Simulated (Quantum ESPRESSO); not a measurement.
# SiC (Moissanite 3C): phonons by level of theory, part 3 of 4

Aim: how far do the phonons of SiC (Moissanite 3C) hang on the functional and the potentials?

Quantum ESPRESSO 7.5; DFT LDA, scalar-relativistic, plane waves, PseudoDojo norm-conserving pseudopotentials.

So far, mean static dielectric tensor (ions relaxed, fixed cell): step 6 (modes with the sum rule) 10.3.

## Step 9: Self-consistent run for the response, PBE, PseudoDojo NC

Level of this step: DFT PBE, scalar-relativistic, plane waves, PseudoDojo norm-conserving pseudopotentials (Quantum ESPRESSO).

Contents of scf.in:

```
&control
   calculation = 'scf'
   prefix = 'x'
   outdir = './tmp'
   pseudo_dir = './pseudo'
   tprnfor = .true.
   tstress = .true.
/
&system
   ibrav = 0
   nat = 2
   ntyp = 2
   ecutwfc = 82.0
   occupations = 'fixed'
   nbnd = 6
/
&electrons
   conv_thr = 1.0d-12
   mixing_beta = 0.7
   electron_maxstep = 100
/
ATOMIC_SPECIES
 Si     28.0850  Si.upf
 C      12.0110  C.upf
CELL_PARAMETERS angstrom
     0.000000000    2.189959334    2.189959334
     2.189959334    0.000000000    2.189959334
     2.189959334    2.189959334    0.000000000
ATOMIC_POSITIONS crystal
 Si     0.000000000   0.000000000   0.000000000
 C      0.250000000   0.250000000   0.250000000
K_POINTS automatic
 10 10 10 0 0 0
```

On the command line:

```
$ OMP_NUM_THREADS=1 mpirun -n 4 pw.x -nk 4 -in scf.in > scf.out
```

What it wrote:

```text
[banners, grids, parts of the stress and lines that vanish by symmetry left out]
[banner, memory and clock lines left out]
Program PWSCF v.7.5

[...]
kinetic-energy cutoff     =      82.0000  Ry
     charge density cutoff     =     328.0000  Ry
     scf convergence threshold =      1.0E-12
[...]
Exchange-correlation= PBE
                           (   1   4   3   4   0   0   0)
[...]
24 Sym. Ops. (no inversion) found
[...]
number of k points=    47
[...]
End of self-consistent calculation
[...]
highest occupied, lowest unoccupied level (ev):     9.3063   10.6823
!    total energy              =     -20.54031262 Ry
[...]
convergence has been achieved in  14 iterations
[...]
atom    1 type  1   force =     0.00000000    0.00000000   -0.00000000
     atom    2 type  2   force =    -0.00000000   -0.00000000    0.00000000
     Total force =     0.000000     Total SCF correction =     0.000000
[...]
total   stress  (Ry/bohr**3)                   (kbar)     P=       -0.65
[...]
XML data file, charge density, pseudopotentials, collected wavefunctions
```

Wall time 7.9 s (4 MPI ranks of Intel Xeon at 2.70GHz, shared host); 30 s of CPU time.

Numbers from this step:

| Item | Value |
| --- | --- |
| pressure | -0.065 GPa |

## Step 10: Linear response at Γ, PBE, PseudoDojo NC

It starts from a fresh copy of the ground state of step 9.

Contents of ph.in:

```
phonons
&inputph
   prefix = 'x'
   outdir = './tmp'
   fildyn = 'g.dyn'
   tr2_ph = 1.0d-18
   epsil = .true.
/
0.000000000000 0.000000000000 0.000000000000
```

On the command line:

```
$ OMP_NUM_THREADS=1 mpirun -n 4 ph.x -nk 4 -in ph.in > ph.out
```

What it wrote:

```text
[banners, grids, parts of the stress and lines that vanish by symmetry left out]
[banner, memory and clock lines left out]
Program PHONON v.7.5

[...]
Exchange-correlation= PBE
                           (   1   4   3   4   0   0   0)
[...]
kinetic-energy cut-off    =      82.0000  Ry
     charge density cut-off    =     328.0000  Ry
     convergence threshold     =      1.0E-18
[...]
Exchange-correlation= PBE
                           (   1   4   3   4   0   0   0)
[...]
q = (   0.0000000   0.0000000   0.0000000 )
     25 Sym.Ops. (with q -> -q+G )
     G cutoff =  284.5863  (  14211 G-vectors)     FFT grid: ( 36, 36, 36)
     number of k points=    47
[...]
Mode symmetry, T_d (-43m)  point group:
[...]
Dielectric constant
[...]
End of electric fields calculation
          Dielectric constant in cartesian axis
          (       6.992130194      -0.000000000      -0.000000000 )
[...]
Ey  (        0.00000        2.68749       -0.00000 )
      Ez  (       -0.00000       -0.00000        2.68749 )
           atom    2  C     Mean Z*:       -2.69440
      Ex  (       -2.69440        0.00000       -0.00000 )
      Ey  (        0.00000       -2.69440        0.00000 )
      Ez  (        0.00000        0.00000       -2.69440 )
          Effective charges Sum: Mean:       -0.00691
[...]
Effective charges (d Force / dE) in cartesian axis with asr applied:
           atom    1  Si    Mean Z*:        2.69095
[...]
atom    2  C     Mean Z*:       -2.69095
[...]
q = (    0.000000000   0.000000000   0.000000000 )
[...]
freq (    1) =       0.007260 [THz] =       0.242161 [cm-1]
     freq (    2) =       0.007260 [THz] =       0.242161 [cm-1]
     freq (    3) =       0.007260 [THz] =       0.242161 [cm-1]
     freq (    4) =      23.295055 [THz] =     777.039381 [cm-1]
     freq (    5) =      23.295055 [THz] =     777.039381 [cm-1]
     freq (    6) =      23.295055 [THz] =     777.039381 [cm-1]
[...]
Mode symmetry, T_d (-43m)  point group:
     freq (   1-   3) =          0.2  [cm-1]   --> T_2  G_15 P_4   I+R
     freq (   4-   6) =        777.0  [cm-1]   --> T_2  G_15 P_4   I+R
```

It took 56 s on 4 MPI ranks.

Read from the output:

```yaml
miss_of_the_charge_sum_rule: 0.006910 e
largest_acoustic_frequency_at_the_zone_centre_before_the_sum_rule: 0.24 cm⁻¹
highest_optical_zone_centre_mode_no_lo_to_term: 777.0 cm⁻¹
lowest_optical_zone_centre_mode: 777.0 cm⁻¹
mean_high_frequency_dielectric_constant: 6.992
largest_born_charge_in_size_third_of_the_trace: 2.694 e
```

Born charge (rows field, columns displacement), before the sum rule (e), principal values of the symmetric part by kind of site:

```csv
atom,atoms with these values,low,middle,high,mean
Si1,1,2.69,2.69,2.69,2.69
C2,1,-2.69,-2.69,-2.69,-2.69
```

In full for C2:

```
-2.69  0.00  0.00
 0.00 -2.69  0.00
 0.00  0.00 -2.69
```

The acoustic modes at Γ come out as far as 0.2 cm⁻¹ from zero, where they should vanish, a small numerical error; the Born charges miss their sum rule by 0.0069 e, which is good.

## Step 11: Zone-centre analysis, PBE, PseudoDojo NC

Contents of dynmat.in:

```
&input
   fildyn = 'g.dyn'
   asr = 'simple'
   fileig = 'dynmat.eig'
   lperm = .true.
/
```

On the command line:

```
$ dynmat.x -in dynmat.in > dynmat.out
```

What it wrote:

```text
[banners, grids, parts of the stress and lines that vanish by symmetry left out]
[banner, memory and clock lines left out]
Program DYNMAT v.7.5

     Reading Dynamical Matrix from file g.dyn
     ...Force constants read
     ...epsilon and Z* read
     A direction for q was not specified:TO-LO splitting will be absent

     Polarizability (A^3 units)
     multiply by 0.333625 for Clausius-Mossotti correction
        10.016351   -0.000000   -0.000000
        -0.000000   10.016351    0.000000
[...]
IR activities are in (D/A)^2/amu units

# mode   [cm-1]    [THz]      IR
    1      0.00    0.0000    0.0000
    2      0.00    0.0000    0.0000
    3      0.00    0.0000    0.0000
    4    777.04   23.2950   19.8576
    5    777.04   23.2950   19.8576
    6    777.04   23.2950   19.8576

Electronic dielectric permittivity tensor (relative, adimensional)
[...]
... with zone-center polar mode contributions
[...]
0.000000   10.331434    0.000000
         0.000000    0.000000   10.331434
```

Run time: 0.69 s. Hardware: 1 thread.

Read from the output:

```yaml
mean_static_dielectric_constant: 10.33
```

Unit eigenvectors of the mass-weighted matrix after the sum rule; no LO-TO term. The modes at Γ (shares of kinetic energy by element, %):

| mode | frequency (cm⁻¹) | symmetry | Si % | C % |
| --- | --- | --- | --- | --- |
| 1 | 0.0 | acoustic | 70 | 30 |
| 2 | 0.0 | acoustic | 70 | 30 |
| 3 | 0.0 | acoustic | 70 | 30 |
| 4 | 777.0 | T2 | 30 | 70 |
| 5 | 777.0 | T2 | 30 | 70 |
| 6 | 777.0 | T2 | 30 | 70 |

With PBE and PseudoDojo NC the highest optical mode lies at 777 cm⁻¹, -2.6 % from the first level, in a cell 3.8 % larger.

## Step 12: Check by a frozen phonon, PBE, PseudoDojo NC

The atoms are moved along one mode, by 0.015 Å at most in any Cartesian component, and the restoring forces give its frequency without the response code: a check of the response kernel of this functional.

Contents of frozen.in:

```
&control
   calculation = 'scf'
   prefix = 'x'
   outdir = './tmp'
   pseudo_dir = './pseudo'
   tprnfor = .true.
/
&system
   ibrav = 0
   nat = 2
   ntyp = 2
   ecutwfc = 82.0
   occupations = 'fixed'
   nbnd = 6
/
&electrons
   conv_thr = 1.0d-11
   mixing_beta = 0.7
   electron_maxstep = 100
/
ATOMIC_SPECIES
 Si     28.0850  Si.upf
 C      12.0110  C.upf
CELL_PARAMETERS angstrom
     0.000000000    2.189959334    2.189959334
     2.189959334    0.000000000    2.189959334
     2.189959334    2.189959334    0.000000000
ATOMIC_POSITIONS crystal
 Si    -0.001464635   0.001464635  -0.001464635
 C      0.253424721   0.246575279   0.253424721
K_POINTS automatic
 10 10 10 0 0 0
```

On the command line:

```
$ OMP_NUM_THREADS=1 mpirun -n 4 pw.x -nk 4 -in frozen.in > frozen.out
```

What it wrote:

```text
[banner, memory and clock lines left out]
Program PWSCF v.7.5

     Message from routine setup:
     using ibrav=0 with symmetry is DISCOURAGED, use correct ibrav instead

     G-vector sticks info

     bravais-lattice index     =            0
     lattice parameter (alat)  =       5.8526  a.u.
     unit-cell volume          =     141.7538 (a.u.)^3
     number of atoms/cell      =            2
     number of atomic types    =            2
     number of electrons       =         8.00
     number of Kohn-Sham states=            6
     kinetic-energy cutoff     =      82.0000  Ry
     charge density cutoff     =     328.0000  Ry
     scf convergence threshold =      1.0E-11
     mixing beta               =       0.7000
     number of iterations used =            8  plain     mixing
     Exchange-correlation= PBE
                           (   1   4   3   4   0   0   0)

     celldm(1)=   5.852614  celldm(2)=   0.000000  celldm(3)=   0.000000
     celldm(4)=   0.000000  celldm(5)=   0.000000  celldm(6)=   0.000000

     crystal axes: (cart. coord. in units of alat)
               a(1) = (   0.000000   0.707107   0.707107 )
               a(2) = (   0.707107   0.000000   0.707107 )
               a(3) = (   0.707107   0.707107   0.000000 )

     reciprocal axes: (cart. coord. in units 2 pi/alat)
               b(1) = ( -0.707107  0.707107  0.707107 )
               b(2) = (  0.707107 -0.707107  0.707107 )
               b(3) = (  0.707107  0.707107 -0.707107 )

     PseudoPot. # 1 for Si read from file:
     ./pseudo/Si.upf
     Pseudo is Norm-conserving + core correction, Zval =  4.0
     Using radial grid of 1510 points,  6 beta functions with:
                l(1) =   0
                l(2) =   0
                l(3) =   1
                l(4) =   1
                l(5) =   2
                l(6) =   2

     PseudoPot. # 2 for C  read from file:
     ./pseudo/C.upf
     Pseudo is Norm-conserving + core correction, Zval =  4.0
     Using radial grid of 1248 points,  4 beta functions with:
                l(1) =   0
                l(2) =   0
                l(3) =   1
                l(4) =   1

     atomic species   valence    mass     pseudopotential
     Si                4.00    28.08500     Si( 1.00)
     C                 4.00    12.01100     C ( 1.00)

      4 Sym. Ops. (no inversion) found

   Cartesian axes

     site n.     atom                  positions (alat units)
         1        Si     tau(   1) = (   0.0000000  -0.0020713   0.0000000  )
         2        C      tau(   2) = (   0.3535534   0.3583967   0.3535534  )

     number of k points=   171

     Number of k-points >= 100: set verbosity='high' to print them.

     Dense  grid:    14211 G-vectors     FFT dimensions: (  36,  36,  36)

     Initial potential from superposition of free atoms

     starting charge       7.9993, renormalised to       8.0000
     Starting wfcs are    8 randomized atomic wfcs

     per-process dynamical memory:    21.0 Mb

     Self-consistent Calculation

     iteration #  1     ecut=    82.00 Ry     beta= 0.70
     Davidson diagonalization with overlap
     ethr =  1.00E-02,  avg # of iterations =  3.6

     total energy              =     -20.38523397 Ry
     estimated scf accuracy    <       0.42731395 Ry

     iteration #  2     ecut=    82.00 Ry     beta= 0.70
     Davidson diagonalization with overlap
     ethr =  5.34E-03,  avg # of iterations =  2.0

     total energy              =     -20.51773707 Ry
     estimated scf accuracy    <       0.15045561 Ry

     iteration #  3     ecut=    82.00 Ry     beta= 0.70
     Davidson diagonalization with overlap
     ethr =  1.88E-03,  avg # of iterations =  1.7

     total energy              =     -20.53751666 Ry
     estimated scf accuracy    <       0.00323654 Ry

     iteration #  4     ecut=    82.00 Ry     beta= 0.70
     Davidson diagonalization with overlap
     ethr =  4.05E-05,  avg # of iterations =  5.7

     total energy              =     -20.53951650 Ry
     estimated scf accuracy    <       0.00302911 Ry

     iteration #  5     ecut=    82.00 Ry     beta= 0.70
     Davidson diagonalization with overlap
     ethr =  3.79E-05,  avg # of iterations =  2.0

     total energy              =     -20.53994509 Ry
     estimated scf accuracy    <       0.00004352 Ry

     iteration #  6     ecut=    82.00 Ry     beta= 0.70
     Davidson diagonalization with overlap
     ethr =  5.44E-07,  avg # of iterations =  5.7

     total energy              =     -20.53999382 Ry
     estimated scf accuracy    <       0.00003220 Ry

     iteration #  7     ecut=    82.00 Ry     beta= 0.70
     Davidson diagonalization with overlap
     ethr =  4.02E-07,  avg # of iterations =  1.6

     total energy              =     -20.53999692 Ry
     estimated scf accuracy    <       0.00000140 Ry

     iteration #  8     ecut=    82.00 Ry     beta= 0.70
     Davidson diagonalization with overlap
     ethr =  1.75E-08,  avg # of iterations =  3.3

     total energy              =     -20.53999789 Ry
     estimated scf accuracy    <       0.00000040 Ry

     iteration #  9     ecut=    82.00 Ry     beta= 0.70
     Davidson diagonalization with overlap
     ethr =  4.95E-09,  avg # of iterations =  1.0

     total energy              =     -20.53999787 Ry
     estimated scf accuracy    <       0.00000009 Ry

     iteration # 10     ecut=    82.00 Ry     beta= 0.70
     Davidson diagonalization with overlap
     ethr =  1.16E-09,  avg # of iterations =  2.0

     total energy              =     -20.53999790 Ry
     estimated scf accuracy    <          2.3E-10 Ry

     iteration # 11     ecut=    82.00 Ry     beta= 0.70
     Davidson diagonalization with overlap
     ethr =  2.91E-12,  avg # of iterations =  5.4

     total energy              =     -20.53999790 Ry
     estimated scf accuracy    <          3.7E-10 Ry

     iteration # 12     ecut=    82.00 Ry     beta= 0.70
     Davidson diagonalization with overlap
     ethr =  2.91E-12,  avg # of iterations =  1.0

     total energy              =     -20.53999790 Ry
     estimated scf accuracy    <          1.8E-10 Ry

     iteration # 13     ecut=    82.00 Ry     beta= 0.70
     Davidson diagonalization with overlap
     ethr =  2.25E-12,  avg # of iterations =  2.0

     End of self-consistent calculation

     Number of k-points >= 100: set verbosity='high' to print the bands.

     highest occupied, lowest unoccupied level (ev):     9.4062   10.6809

!    total energy              =     -20.53999790 Ry
     estimated scf accuracy    <          1.6E-13 Ry

     The total energy is the sum of the following terms:
     one-electron contribution =       5.47615351 Ry
     hartree contribution      =       2.34507302 Ry
     xc contribution           =      -7.53552400 Ry
     ewald contribution        =     -20.82570043 Ry

     convergence has been achieved in  13 iterations

     Forces acting on atoms (cartesian axes, Ry/au):

     atom    1 type  1   force =    -0.00000000    0.01554969    0.00000000
     atom    2 type  2   force =     0.00000000   -0.01554969   -0.00000000

     Total force =     0.021991     Total SCF correction =     0.000000

     XML data file, charge density, pseudopotentials, collected wavefunctions
```

It took 13 s on 4 MPI ranks; 49 s of CPU time.

Numbers from this step:

| Item | Value |
| --- | --- |
| gap on the k-mesh | 1.275 eV |
| frequency from the forces | 776.8 cm⁻¹ |
| frequency from linear response | 777 cm⁻¹ |

The forces give 776.8 cm⁻¹ against 777.0 cm⁻¹ from linear response after the sum rule.

## Step 13: The LO-TO splitting (0 0 1)

Contents of dynmat.in:

```
&input
   fildyn = 'g.dyn'
   asr = 'simple'
   fileig = 'dynmat.eig'
   q(1) = 0.0
   q(2) = 0.0
   q(3) = 1.0
/
```

On the command line:

```
$ dynmat.x -in dynmat.in > dynmat.out
```

What it wrote:

```text
[banner, memory and clock lines left out]
Program DYNMAT v.7.5

     Reading Dynamical Matrix from file g.dyn
     ...Force constants read
     ...epsilon and Z* read

     Polarizability (A^3 units)
     multiply by 0.333625 for Clausius-Mossotti correction
        10.016351   -0.000000   -0.000000
        -0.000000   10.016351    0.000000
        -0.000000    0.000000   10.016351

     IR activities are in (D/A)^2/amu units

# mode   [cm-1]    [THz]      IR
    1     -0.00   -0.0000    0.0000
    2      0.00    0.0000    0.0000
    3      0.00    0.0000    0.0000
    4    777.04   23.2950   19.8576
    5    777.04   23.2950   19.8576
    6    944.54   28.3165   19.8576
```

Run time: 0.68 s. Hardware: 1 thread.

Numbers from this step:

| Item | Value |
| --- | --- |
| highest mode moved by the LO-TO term | 944.5 cm⁻¹ |

Zone-centre frequencies as printed; negative means imaginary. Modes:

```csv
mode,frequency (cm⁻¹)
1,0
2,0
3,0
4,777
5,777
6,944.5
```

The field moves one mode, from 777 to 944 cm⁻¹; the others stay.

## Step 14: Relaxation, PBEsol, PseudoDojo NC

The potential files change with the level, under the same file names as before.

This step: DFT PBEsol, scalar-relativistic, plane waves, PseudoDojo norm-conserving pseudopotentials (Quantum ESPRESSO 7.5).

Contents of relax.in:

```
&control
   calculation = 'vc-relax'
   prefix = 'x'
   outdir = './tmp'
   pseudo_dir = './pseudo'
   tprnfor = .true.
   tstress = .true.
   forc_conv_thr = 2.0d-05
   etot_conv_thr = 1.0d-07
   nstep = 40
/
&system
   ibrav = 0
   nat = 2
   ntyp = 2
   ecutwfc = 98
   occupations = 'fixed'
   nbnd = 6
/
&electrons
   conv_thr = 1.0d-11
   mixing_beta = 0.7
   electron_maxstep = 100
/
&ions
/
&cell
   press_conv_thr = 0.2
/
ATOMIC_SPECIES
 Si     28.0850  Si.upf
 C      12.0110  C.upf
CELL_PARAMETERS angstrom
     0.000000000    2.162793319    2.162793319
     2.162793319    0.000000000    2.162793319
     2.162793319    2.162793319    0.000000000
ATOMIC_POSITIONS crystal
 Si     0.000000000   0.000000000   0.000000000
 C      0.250000000   0.250000000   0.250000000
K_POINTS automatic
 10 10 10 0 0 0
```

On the command line:

```
$ OMP_NUM_THREADS=1 mpirun -n 4 pw.x -nk 4 -in relax.in > relax.out
```

What it wrote:

```text
[banners, grids, parts of the stress and lines that vanish by symmetry left out]
[banner, memory and clock lines left out]
Program PWSCF v.7.5

[...]
kinetic-energy cutoff     =      98.0000  Ry
     charge density cutoff     =     392.0000  Ry
     scf convergence threshold =      1.0E-11
[...]
energy convergence thresh.=      1.0E-07
     force convergence thresh. =      2.0E-05
     press convergence thresh. =      2.0E-01
     Exchange-correlation= PBESOL
                           (   1   4  10   8   0   0   0)
[...]
24 Sym. Ops. (no inversion) found
[...]
number of k points=    47
[...]
End of self-consistent calculation
[...]
highest occupied, lowest unoccupied level (ev):     9.7228   10.9430
!    total energy              =     -20.51188312 Ry
[...]
convergence has been achieved in  16 iterations
[...]
press convergence thresh. =      2.0E-01
     Exchange-correlation= PBESOL
                           (   1   4  10   8   0   0   0)
[...]
24 Sym. Ops. (no inversion) found
[...]
number of k points=    47
[...]
c_bands:  1 eigenvalues not converged
     c_bands:  1 eigenvalues not converged
     c_bands:  1 eigenvalues not converged
     c_bands:  1 eigenvalues not converged
     c_bands:  1 eigenvalues not converged
[...]
End of self-consistent calculation
[...]
highest occupied, lowest unoccupied level (ev):     9.4437   10.6837
!    total energy              =     -20.51239695 Ry
[...]
convergence has been achieved in  16 iterations
[...]
atom    1 type  1   force =     0.00000000    0.00000000   -0.00000000
     atom    2 type  2   force =    -0.00000000    0.00000000    0.00000000
     Total force =     0.000000     Total SCF correction =     0.000000
[...]
total   stress  (Ry/bohr**3)                   (kbar)     P=        0.02
[...]
XML data file, charge density, pseudopotentials, collected wavefunctions
```

The job ended after 28 s (4 MPI ranks; 1.9 min of CPU time).

Relaxation path:

```
step  energy less that of the first step (eV)  largest force (eV/Å)  pressure (GPa)  volume (Å³)
   1                                   0.0000                0.0000            5.06        20.23
   2                                  -0.0068                0.0000           -0.81        20.76
   3                                  -0.0070                0.0000           -0.03        20.69
   4                                  -0.0070                0.0000            0.00        20.68
   5                                  -0.0070                0.0000            0.00        20.68
```

| conventional cell, symmetrised | before | after | change |
| --- | --- | --- | --- |
| a (Å) | 4.326 | 4.357 | +0.7 % |
| b (Å) | 4.326 | 4.357 | +0.7 % |
| c (Å) | 4.326 | 4.357 | +0.7 % |
| volume (Å³/atom) | 10.12 | 10.34 | +2.2 % |

Final coordinates:

```cif
data_structure
_symmetry_space_group_name_H-M 'P 1'
_symmetry_Int_Tables_number 1
_cell_length_a 3.0812
_cell_length_b 3.0812
_cell_length_c 3.0812
_cell_angle_alpha 60.000
_cell_angle_beta 60.000
_cell_angle_gamma 60.000
_cell_volume 20.68
loop_
_atom_site_label
_atom_site_type_symbol
_atom_site_fract_x
_atom_site_fract_y
_atom_site_fract_z
_atom_site_occupancy
Si1 Si 0.00000 0.00000 0.00000 1
C2 C 0.25000 0.25000 0.25000 1
```

Read from the output:

```yaml
volume_per_atom: 10.34 Å³
pressure: 0.002 GPa
gap_on_the_k_mesh: 1.240 eV
```

The volume changes by +2.2 % from the cell with which this run began.

(Part 3 of 4 ends here.)

[Host names and launcher messages were left out of these logs when they were recorded.]

[Logs are printed without paths, hosts, clocks, repeated set-up lines and the standing remarks that a program may print on its own settings, such as how far it seeks lower states.]

[Hosts, paths, dates, database ids (printed as entryN), source tags and the programs' standing remarks are cut or masked in the printed files.]
